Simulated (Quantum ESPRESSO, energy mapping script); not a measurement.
# NaFeO2: exchange couplings from total energies

Wanted: the magnetic order of NaFeO2, its couplings and an estimate of its ordering temperature, by PBE+U (7 eV), QE, GBRV.

Main program and level: Quantum ESPRESSO 7.5; PBE with U = 7 eV on Fe d, ortho-atomic projectors; plane waves, U on orthogonalised atomic orbitals unless named otherwise, collinear spin, no spin–orbit coupling.

The database entry behind the starting cell differs from later determinations by our own check (an axis about 1.0 % short against later determinations), so it need not match the best structure at ambient conditions.

**1. Set-up**

Symmetry: R-3m, No. 166, trigonal system. The conventional cell has a = 3.019 Å, b = 3.019 Å, c = 15.934 Å, α = 90.00°, β = 90.00°, γ = 120.00°. Nearest to Na lie 6 O at 2.49 Å. Nearest to Fe lie 6 O at 1.95 Å. Nearest to O lie 3 Fe at 1.95 Å and 3 Na at 2.49 Å. Farther neighbours and most contacts between anions are not listed.

A Hubbard U penalises fractional filling of the shell. It raises the cost of virtual hops to the neighbours, so couplings that rest on such hops usually weaken. These runs use Quantum ESPRESSO.

**2. Order 1: parallel, cell A of 8 atoms**

Each cell gets its own parallel run on the same mesh, so that most of the mesh error cancels in the differences.

The potential files are GBRV's for PBE; pw.x takes the functional from them. The tables below number the atoms in the order of the source structure, while pw.in lists the atoms with a U first.

File pw.in:

```
&control
  calculation = 'scf'
  prefix = 'pw'
  outdir = './tmp/'
  pseudo_dir = './pseudo/'
  verbosity = 'low'
/
&system
  ibrav = 0
  nat = 8
  ntyp = 3
  ecutwfc = 45
  ecutrho = 360
  nbnd = 55
  occupations = 'smearing'
  smearing = 'fd'
  degauss = 0.00367493
  nspin = 2
  starting_magnetization(1) = 0.2500
/
&electrons
  conv_thr = 2.0e-08
  electron_maxstep = 120
  mixing_beta = 0.3
  mixing_mode = 'plain'
/
ATOMIC_SPECIES
  Fe 55.8450 Fe.upf
  Na 22.9898 Na.upf
  O 15.9990 O.upf
CELL_PARAMETERS angstrom
  -1.50936887 2.61430357 0.00000000
  -4.52810662 -2.61430357 0.00000000
  1.50936887 0.87143452 5.31135646
ATOMIC_POSITIONS crystal
  Fe 0.50000000 0.00000000 0.50000000
  Fe 0.00000000 0.50000000 0.50000000
  Na 0.50000000 0.50000000 0.00000000
  Na 0.00000000 0.00000000 0.00000000
  O 0.50000000 0.27800000 0.33400000
  O 0.00000000 0.77800000 0.33400000
  O 0.50000000 0.72200000 0.66600000
  O 0.00000000 0.22200000 0.66600000
K_POINTS automatic
  7 4 4 0 0 0
HUBBARD {ortho-atomic}
U Fe-3d 7
```

On the command line:

```
OMP_NUM_THREADS=1 mpirun -n 8 pw.x -nk 8 -in pw.in > pw.out
```

The program printed:

```text
Program PWSCF v.7.5 starts
[...]
unit-cell volume          =     565.7355 (a.u.)^3
     number of atoms/cell      =            8
[...]
number of electrons       =        74.00
     number of Kohn-Sham states=           55
     kinetic-energy cutoff     =      45.0000  Ry
     charge density cutoff     =     360.0000  Ry
     scf convergence threshold =      2.0E-08
[...]
Exchange-correlation= SLA  PW   PBE  PBE
[...]
Hubbard projectors: ortho-atomic
     Hubbard parameters of DFT+U (Dudarev formulation) in eV:
[...]
atomic species   magnetization
[...]
4 Sym. Ops., with inversion, found
[...]
number of k points=    40  Fermi-Dirac smearing, width (Ry)=  0.0037
[...]
Number of occupied Hubbard levels =   10.0000
     Atomic wfc used for Hubbard projectors are orthogonalized
[...]
iteration #  1     ecut=    45.00 Ry     beta= 0.30
[...]
Number of occupied Hubbard levels =   10.5374
     total energy              =    -819.99418063 Ry
     estimated scf accuracy    <       2.32513336 Ry
     total magnetization       =    10.00 Bohr mag/cell
     absolute magnetization    =    10.00 Bohr mag/cell
     iteration #  2     ecut=    45.00 Ry     beta= 0.30
[...]
total energy              =    -820.32826678 Ry
     estimated scf accuracy    <       0.21551908 Ry
     total magnetization       =    10.00 Bohr mag/cell
     absolute magnetization    =    10.00 Bohr mag/cell
     iteration #  3     ecut=    45.00 Ry     beta= 0.30
[...]
total energy              =    -820.34464961 Ry
     estimated scf accuracy    <       0.06692659 Ry
     total magnetization       =    10.00 Bohr mag/cell
     absolute magnetization    =    10.00 Bohr mag/cell
     iteration #  4     ecut=    45.00 Ry     beta= 0.30
[...]
total energy              =    -820.35390963 Ry
     estimated scf accuracy    <       0.01382456 Ry
     total magnetization       =    10.00 Bohr mag/cell
     absolute magnetization    =    10.00 Bohr mag/cell
     iteration #  5     ecut=    45.00 Ry     beta= 0.30
[...]
total energy              =    -820.35534218 Ry
     estimated scf accuracy    <       0.00110372 Ry
     total magnetization       =    10.00 Bohr mag/cell
     absolute magnetization    =    10.00 Bohr mag/cell
     iteration #  6     ecut=    45.00 Ry     beta= 0.30
[...]
total energy              =    -820.35559485 Ry
     estimated scf accuracy    <       0.00033444 Ry
     total magnetization       =    10.00 Bohr mag/cell
     absolute magnetization    =    10.00 Bohr mag/cell
     iteration #  7     ecut=    45.00 Ry     beta= 0.30
[...]
total energy              =    -820.35568609 Ry
     estimated scf accuracy    <       0.00005587 Ry
     total magnetization       =    10.00 Bohr mag/cell
     absolute magnetization    =    10.00 Bohr mag/cell
     iteration #  8     ecut=    45.00 Ry     beta= 0.30
[...]
total energy              =    -820.35571420 Ry
     estimated scf accuracy    <       0.00001169 Ry
     total magnetization       =    10.00 Bohr mag/cell
     absolute magnetization    =    10.00 Bohr mag/cell
     iteration #  9     ecut=    45.00 Ry     beta= 0.30
[...]
total energy              =    -820.35571810 Ry
     estimated scf accuracy    <       0.00000139 Ry
     total magnetization       =    10.00 Bohr mag/cell
     absolute magnetization    =    10.00 Bohr mag/cell
     iteration # 10     ecut=    45.00 Ry     beta= 0.30
[...]
total energy              =    -820.35571881 Ry
     estimated scf accuracy    <       0.00000007 Ry
     total magnetization       =    10.00 Bohr mag/cell
     absolute magnetization    =    10.00 Bohr mag/cell
     iteration # 11     ecut=    45.00 Ry     beta= 0.30
[...]
Magnetic moment per site  (integrated on atomic sphere of radius R)
     atom   1 (R=0.267)  charge= 12.8902  magn=  4.0170
     atom   2 (R=0.267)  charge= 12.8902  magn=  4.0170
     atom   3 (R=0.340)  charge=  8.0519  magn=  0.0079
     atom   4 (R=0.340)  charge=  8.0519  magn=  0.0079
     atom   5 (R=0.267)  charge=  5.4806  magn=  0.2556
     atom   6 (R=0.267)  charge=  5.4806  magn=  0.2556
     atom   7 (R=0.267)  charge=  5.4806  magn=  0.2556
     atom   8 (R=0.267)  charge=  5.4806  magn=  0.2556
     End of self-consistent calculation
     =================== HUBBARD OCCUPATIONS ===================
     ------------------------ ATOM    1 ------------------------
     Tr[ns(  1)] (up, down, total) =   4.98325  0.64878  5.63203
     Atomic magnetic moment for atom   1 =   4.33447
     SPIN  1
     eigenvalues:
       0.995  0.996  0.996  0.998  0.998
     eigenvectors (columns):
       1.000 -0.000 -0.000 -0.000  0.000
      -0.000 -0.443 -0.256  0.745 -0.428
      -0.000 -0.256  0.443  0.428  0.745
[...]
-0.000 -0.000  0.159 -0.094 -0.000
      -0.000 -0.000 -0.094  0.137 -0.000
      -0.000 -0.094 -0.000 -0.000  0.137
     Number of occupied Hubbard levels =   11.2640
 ------ SPIN UP ------------
          k = 0.0000 0.0000 0.0000 (  2881 PWs)   bands (ev):
   -82.2621 -82.2580 -48.3368 -48.3304 -48.1802 -48.1447 -48.1335 -48.1334
   -41.6507 -41.6293 -13.7362 -13.5762 -13.5568 -13.5099 -13.5099 -13.5078
    -9.8814  -8.5763  -8.2317  -7.5437  -0.1609  -0.1358  -0.1358   0.1398
     0.3856   1.0950   1.1925   1.1926   1.5942   2.3309   4.3705   4.6124
     5.9218   6.0356   7.2767   7.6215   7.8345   7.8346   8.8133   9.4366
     9.4366   9.5154  12.3445  15.8426  16.7557  17.5336  18.7565  19.2561
    21.0833  23.1806  23.3948  24.9968  24.9968  25.0386  25.7465
          k = 0.0000 0.0000 0.1421 (  2860 PWs)   bands (ev):
   -82.2621 -82.2580 -48.3367 -48.3304 -48.1802 -48.1446 -48.1335 -48.1334
   -41.6507 -41.6292 -13.7370 -13.5859 -13.5569 -13.5100 -13.5100 -13.5078
    -9.8237  -8.5627  -8.2478  -7.6112  -0.1459  -0.1346  -0.1346   0.1965
     0.3864   1.0915   1.1932   1.1933   1.5943   2.3221   4.4068   4.6854
[...]
20.7808  23.0646  23.5767  24.9137  24.9137  25.3869  25.9448
          k =-0.0000 0.0000-0.2842 (  2858 PWs)   bands (ev):
[...]
20.4014  23.1345  24.3960  24.8470  24.8471  25.6140  26.0739
          k =-0.1250-0.0722 0.0474 (  2866 PWs)   bands (ev):
[...]
21.0084  22.3747  23.6310  24.1252  24.2440  25.3961  25.9159
          k =-0.1250-0.0722 0.1895 (  2893 PWs)   bands (ev):
[...]
20.7983  22.7524  23.6131  24.1930  24.3559  25.3213  26.8046
          k =-0.1250-0.0722-0.2368 (  2875 PWs)   bands (ev):
[...]
20.5125  23.0793  23.4391  23.9214  24.7379  25.4028  26.1310
          k =-0.1250-0.0722-0.0947 (  2869 PWs)   bands (ev):
[...]
20.7560  22.5697  23.5106  23.5350  24.4129  25.5030  26.0529
          k = 0.2500 0.1443-0.0947 (  2878 PWs)   bands (ev):
[...]
21.5768  21.5768  22.4407  22.4407  25.6196  25.6196  26.0371
          k = 0.2500 0.1443 0.0474 (  2876 PWs)   bands (ev):
[...]
21.2940  21.4673  22.4504  23.1355  24.8489  25.5193  26.1608
          k = 0.2500 0.1443-0.3789 (  2880 PWs)   bands (ev):
[...]
21.3104  21.3104  23.4893  23.4893  24.0523  24.0523  26.8093
          k =-0.0714 0.1237 0.0000 (  2874 PWs)   bands (ev):
[...]
k =-0.0714 0.1237 0.1421 (  2870 PWs)   bands (ev):
[...]
[... cut ...]
[...]
k = 0.1786 0.2681-0.0947 (  2880 PWs)   bands (ev):
[...]
k = 0.1786 0.2681 0.0474 (  2877 PWs)   bands (ev):
[...]
k = 0.1786 0.2681-0.3789 (  2872 PWs)   bands (ev):
[...]
k =-0.1429 0.2474 0.0000 (  2894 PWs)   bands (ev):
[...]
k =-0.1429 0.2474 0.1421 (  2901 PWs)   bands (ev):
[...]
k =-0.1429 0.2474-0.2842 (  2894 PWs)   bands (ev):
[...]
k =-0.2679 0.1753 0.0474 (  2886 PWs)   bands (ev):
[...]
k =-0.2679 0.1753 0.1895 (  2878 PWs)   bands (ev):
[...]
k =-0.2679 0.1753-0.2368 (  2896 PWs)   bands (ev):
[...]
k =-0.2679 0.1753-0.0947 (  2897 PWs)   bands (ev):
[...]
k = 0.1071 0.3918-0.0947 (  2878 PWs)   bands (ev):
[...]
k = 0.1071 0.3918 0.0474 (  2884 PWs)   bands (ev):
[...]
k = 0.1071 0.3918-0.3789 (  2874 PWs)   bands (ev):
[...]
k =-0.2143 0.3712 0.0000 (  2888 PWs)   bands (ev):
[...]
k =-0.2143 0.3712 0.1421 (  2895 PWs)   bands (ev):
[...]
k =-0.2143 0.3712-0.2842 (  2892 PWs)   bands (ev):
[...]
k =-0.3393 0.2990 0.0474 (  2895 PWs)   bands (ev):
[...]
k =-0.3393 0.2990 0.1895 (  2886 PWs)   bands (ev):
[...]
k =-0.3393 0.2990-0.2368 (  2886 PWs)   bands (ev):
[...]
21.6250  21.9139  23.2536  23.2539  24.2589  24.3392  25.6620
          k =-0.3393 0.2990-0.0947 (  2894 PWs)   bands (ev):
[...]
21.6441  21.9735  23.3349  23.4334  24.1515  24.5541  25.4544
          k = 0.0357 0.5155-0.0947 (  2890 PWs)   bands (ev):
[...]
21.6754  21.6754  23.9770  23.9770  24.8941  24.8941  26.0083
          k = 0.0357 0.5155 0.0474 (  2881 PWs)   bands (ev):
[...]
21.5737  21.5948  23.8947  23.9268  24.1301  24.4394  26.0443
          k = 0.0357 0.5155-0.3789 (  2900 PWs)   bands (ev):
[...]
-41.6237 -41.6237 -13.7209 -13.7209 -13.5513 -13.5513 -13.5026 -13.5026
    -7.8435  -7.8435  -7.4743  -7.4743   3.6073   3.6073   4.8494   4.8494
     6.1985   6.1985   6.6169   6.6169   7.0719   7.0719   7.8302   7.8302
    12.1225  12.1225  12.9302  12.9302  12.9725  12.9725  13.6197  13.6197
    14.1290  14.1290  16.0065  16.0065  18.2584  18.2584  20.4934  20.4934
    21.5112  21.5112  23.7021  23.7021  24.4739  24.4739  25.9018
     the Fermi energy is    10.6478 ev
!    total energy              =    -820.35571930 Ry
     estimated scf accuracy    <       0.00000001 Ry
     smearing contrib. (-TS)   =      -0.00000000 Ry
     internal energy E=F+TS    =    -820.35571930 Ry
     The total energy is F=E-TS. E is the sum of the following terms:
     one-electron contribution =    -524.72106719 Ry
     hartree contribution      =     296.18289502 Ry
     xc contribution           =    -117.19054099 Ry
     ewald contribution        =    -474.90424148 Ry
     Hubbard energy            =       0.27723534 Ry
     total magnetization       =    10.00 Bohr mag/cell
     absolute magnetization    =    10.00 Bohr mag/cell
     convergence has been achieved in  11 iterations
=------------------------------------------------------------------------------=
   JOB DONE.
=------------------------------------------------------------------------------=
```

Run time: 21 s. Hardware: 8 MPI ranks of Intel Xeon 6975P-C (Granite Rapids), shared host; peak memory 1.2 GiB.

Spin moment in the sphere by atom:

| atom | spin moment in the sphere (μB) |
| --- | --- |
| Na1 | 0.01 |
| Na2 | 0.01 |
| Fe3 | 4.02 |
| Fe4 | 4.02 |
| O5 | 0.26 |
| O6 | 0.26 |
| O7 | 0.26 |
| O8 | 0.26 |

The run ends ferromagnetic.

**3. Order 2: compensated +−, cell A of 8 atoms**

This order reverses 4 of the 6 neighbours at 3.02 Å and 4 of the 6 neighbours at 5.59 Å, counted for an average magnetic atom.

pw.in, as its differences from that of step 2:

```diff
@@ -10,6 +10,6 @@
   nat = 8
-  ntyp = 3
+  ntyp = 4
   ecutwfc = 45
   ecutrho = 360
-  nbnd = 55
+  nbnd = 50
   occupations = 'smearing'
@@ -19,2 +19,3 @@
   starting_magnetization(1) = 0.2500
+  starting_magnetization(2) = -0.2500
 /
@@ -27,3 +28,4 @@
 ATOMIC_SPECIES
-  Fe 55.8450 Fe.upf
+  Fe1 55.8450 Fe.upf
+  Fe2 55.8450 Fe.upf
   Na 22.9898 Na.upf
@@ -35,4 +37,4 @@
 ATOMIC_POSITIONS crystal
-  Fe 0.50000000 0.00000000 0.50000000
-  Fe 0.00000000 0.50000000 0.50000000
+  Fe1 0.50000000 0.00000000 0.50000000
+  Fe2 0.00000000 0.50000000 0.50000000
   Na 0.50000000 0.50000000 0.00000000
@@ -46,2 +48,3 @@
 HUBBARD {ortho-atomic}
-U Fe-3d 7
+U Fe1-3d 7
+U Fe2-3d 7
```

The program printed:

```text
[banner, memory and clock lines left out]
Program PWSCF v.7.5 starts
[...]
unit-cell volume          =     565.7355 (a.u.)^3
     number of atoms/cell      =            8
[...]
number of electrons       =        74.00
     number of Kohn-Sham states=           50
     kinetic-energy cutoff     =      45.0000  Ry
     charge density cutoff     =     360.0000  Ry
     scf convergence threshold =      2.0E-08
[...]
Exchange-correlation= SLA  PW   PBE  PBE
[...]
Hubbard projectors: ortho-atomic
     Hubbard parameters of DFT+U (Dudarev formulation) in eV:
[...]
atomic species   magnetization
[...]
4 Sym. Ops., with inversion, found
[...]
number of k points=    40  Fermi-Dirac smearing, width (Ry)=  0.0037
[...]
Number of occupied Hubbard levels =   10.0000
     Atomic wfc used for Hubbard projectors are orthogonalized
[...]
iteration #  1     ecut=    45.00 Ry     beta= 0.30
[...]
Number of occupied Hubbard levels =   10.5570
     total energy              =    -819.99325232 Ry
     estimated scf accuracy    <       2.32354024 Ry
     total magnetization       =    -0.00 Bohr mag/cell
     absolute magnetization    =     9.52 Bohr mag/cell
     iteration #  2     ecut=    45.00 Ry     beta= 0.30
[...]
total energy              =    -820.33759806 Ry
     estimated scf accuracy    <       0.21928123 Ry
     total magnetization       =     0.00 Bohr mag/cell
     absolute magnetization    =     8.99 Bohr mag/cell
     iteration #  3     ecut=    45.00 Ry     beta= 0.30
[...]
total energy              =    -820.35296747 Ry
     estimated scf accuracy    <       0.06572516 Ry
     total magnetization       =     0.00 Bohr mag/cell
     absolute magnetization    =     9.11 Bohr mag/cell
[...]
total energy              =    -820.36362600 Ry
[...]
iteration # 10     ecut=    45.00 Ry     beta= 0.30
[...]
total energy              =    -820.36362688 Ry
     estimated scf accuracy    <       0.00000007 Ry
     total magnetization       =    -0.00 Bohr mag/cell
     absolute magnetization    =     9.17 Bohr mag/cell
     iteration # 11     ecut=    45.00 Ry     beta= 0.30
[...]
Magnetic moment per site  (integrated on atomic sphere of radius R)
     atom   1 (R=0.267)  charge= 12.8956  magn=  3.9883
     atom   2 (R=0.267)  charge= 12.8956  magn= -3.9883
     atom   3 (R=0.340)  charge=  8.0517  magn=  0.0091
[...]
-9.6340  -8.1031  -8.0175  -7.3256   0.2965   0.3425   0.6997   1.1192
[...]
21.2695  23.5601
          k = 0.0000 0.0000 0.1421 (  2860 PWs)   bands (ev):
[...]
21.1516  23.4979
          k =-0.0000 0.0000-0.2842 (  2858 PWs)   bands (ev):
[...]
21.0399  23.5279
          k =-0.1250-0.0722 0.0474 (  2866 PWs)   bands (ev):
[...]
k =-0.1250-0.0722 0.1895 (  2893 PWs)   bands (ev):
[...]
k =-0.1250-0.0722-0.2368 (  2875 PWs)   bands (ev):
[...]
k =-0.1250-0.0722-0.0947 (  2869 PWs)   bands (ev):
[...]
k = 0.2500 0.1443-0.0947 (  2878 PWs)   bands (ev):
[...]
k = 0.2500 0.1443 0.0474 (  2876 PWs)   bands (ev):
[...]
k = 0.2500 0.1443-0.3789 (  2880 PWs)   bands (ev):
[...]
k =-0.0714 0.1237 0.0000 (  2874 PWs)   bands (ev):
[...]
k =-0.0714 0.1237 0.1421 (  2870 PWs)   bands (ev):
[...]
[... cut ...]
[...]
k =-0.1964 0.0515-0.2368 (  2888 PWs)   bands (ev):
[...]
k =-0.1964 0.0515-0.0947 (  2870 PWs)   bands (ev):
[...]
k = 0.1786 0.2681-0.0947 (  2880 PWs)   bands (ev):
[...]
k = 0.1786 0.2681 0.0474 (  2877 PWs)   bands (ev):
[...]
k =-0.1429 0.2474 0.0000 (  2894 PWs)   bands (ev):
[...]
k = 0.1071 0.3918 0.0474 (  2884 PWs)   bands (ev):
[...]
k =-0.3393 0.2990 0.0474 (  2895 PWs)   bands (ev):
[...]
k =-0.3393 0.2990 0.1895 (  2886 PWs)   bands (ev):
[...]
k =-0.3393 0.2990-0.2368 (  2886 PWs)   bands (ev):
[...]
k =-0.3393 0.2990-0.0947 (  2894 PWs)   bands (ev):
[...]
k = 0.0357 0.5155-0.0947 (  2890 PWs)   bands (ev):
[...]
k = 0.0357 0.5155 0.0474 (  2881 PWs)   bands (ev):
[...]
21.0703  21.3107
          k = 0.0357 0.5155-0.3789 (  2900 PWs)   bands (ev):
[...]
7.1840   7.4971   7.6275   8.5940   9.2192  12.4754  12.8110  13.0926
    13.5569  13.8913  15.7966  15.8591  17.9044  18.1746  19.6228  20.1679
    21.2460  21.3009
     the Fermi energy is    10.7183 ev
!    total energy              =    -820.36362737 Ry
     estimated scf accuracy    <       0.00000002 Ry
     smearing contrib. (-TS)   =      -0.00000000 Ry
     internal energy E=F+TS    =    -820.36362737 Ry
     The total energy is F=E-TS. E is the sum of the following terms:
     one-electron contribution =    -524.83547399 Ry
     hartree contribution      =     296.25257442 Ry
     xc contribution           =    -117.16466392 Ry
     ewald contribution        =    -474.90424148 Ry
     Hubbard energy            =       0.28817759 Ry
     total magnetization       =     0.00 Bohr mag/cell
     absolute magnetization    =     9.17 Bohr mag/cell
     convergence has been achieved in  11 iterations
```

Wall time 20 s (8 MPI ranks); peak memory 1.2 GiB.

Spin moment in the sphere by atom:

| atom | spin moment in the sphere (μB) |
| --- | --- |
| Na1 | 0.01 |
| Na2 | -0.01 |
| Fe3 | 3.99 |
| Fe4 | -3.99 |
| O5 | -0.08 |
| O6 | 0.08 |
| O7 | -0.08 |
| O8 | 0.08 |

The run ends antiferromagnetic, 53.80 meV a magnetic atom below the parallel order of its cell.

**4. Parallel start in cell B (8 atoms)**

A new cell needs its own zero of energy.

This run holds the same structure in another cell (α 108.2 → 99.0°, β 90.0 → 105.7°).

File pw.in:

```
&control
  calculation = 'scf'
  prefix = 'pw'
  outdir = './tmp/'
  pseudo_dir = './pseudo/'
  verbosity = 'low'
/
&system
  ibrav = 0
  nat = 8
  ntyp = 3
  ecutwfc = 45
  ecutrho = 360
  nbnd = 55
  occupations = 'smearing'
  smearing = 'fd'
  degauss = 0.00367493
  nspin = 2
  starting_magnetization(1) = 0.2500
/
&electrons
  conv_thr = 2.0e-08
  electron_maxstep = 120
  mixing_beta = 0.3
  mixing_mode = 'plain'
/
ATOMIC_SPECIES
  Fe 55.8450 Fe.upf
  Na 22.9898 Na.upf
  O 15.9990 O.upf
CELL_PARAMETERS angstrom
  -3.01873774 0.00000000 0.00000000
  0.00000000 5.22860715 0.00000000
  1.50936887 -0.87143452 -5.31135646
ATOMIC_POSITIONS crystal
  Fe 0.25000000 0.75000000 0.50000000
  Fe 0.75000000 0.25000000 0.50000000
  Na 0.00000000 0.00000000 0.00000000
  Na 0.50000000 0.50000000 0.00000000
  O 0.83300000 0.61100000 0.66600000
  O 0.33300000 0.11100000 0.66600000
  O 0.66700000 0.88900000 0.33400000
  O 0.16700000 0.38900000 0.33400000
K_POINTS automatic
  7 4 7 0 0 0
HUBBARD {ortho-atomic}
U Fe-3d 7
```

The program printed:

```text
[banner, memory and clock lines left out]
Program PWSCF v.7.5 starts
[...]
unit-cell volume          =     565.7355 (a.u.)^3
     number of atoms/cell      =            8
[...]
number of electrons       =        74.00
     number of Kohn-Sham states=           55
     kinetic-energy cutoff     =      45.0000  Ry
     charge density cutoff     =     360.0000  Ry
[...]
The total energy is F=E-TS. E is the sum of the following terms:
     one-electron contribution =    -524.72105337 Ry
     hartree contribution      =     296.18288327 Ry
     xc contribution           =    -117.19054178 Ry
     ewald contribution        =    -474.90424145 Ry
     Hubbard energy            =       0.27723558 Ry
     total magnetization       =    10.00 Bohr mag/cell
     absolute magnetization    =    10.00 Bohr mag/cell
     convergence has been achieved in  11 iterations
[key lines of the parts left out:]
!    total energy              =    -820.35571776 Ry
the Fermi energy is    10.6480 ev
```

Elapsed: 30 s, on 8 MPI ranks; peak memory 1.4 GiB.

The run ends ferromagnetic. For each magnetic atom its energy differs from the parallel run of the first cell by 0.01 meV, an error that one common reference would have brought in.

(Continued in part 2 of 2.)

[Logs and program files are shortened in this print: banners, set-up blocks, solver, clock and traceback lines can be left out without a mark of their own.]

[Logs are printed without paths, hosts, clocks, repeated set-up lines and the standing remarks that a program may print on its own settings, such as how far it seeks lower states.]

[Hosts, paths, dates, database ids (printed as entryN), source tags and the programs' standing remarks are cut or masked in the printed files.]

[Where a cell is said to come from a database of computed structures, the database is the Materials Project.]
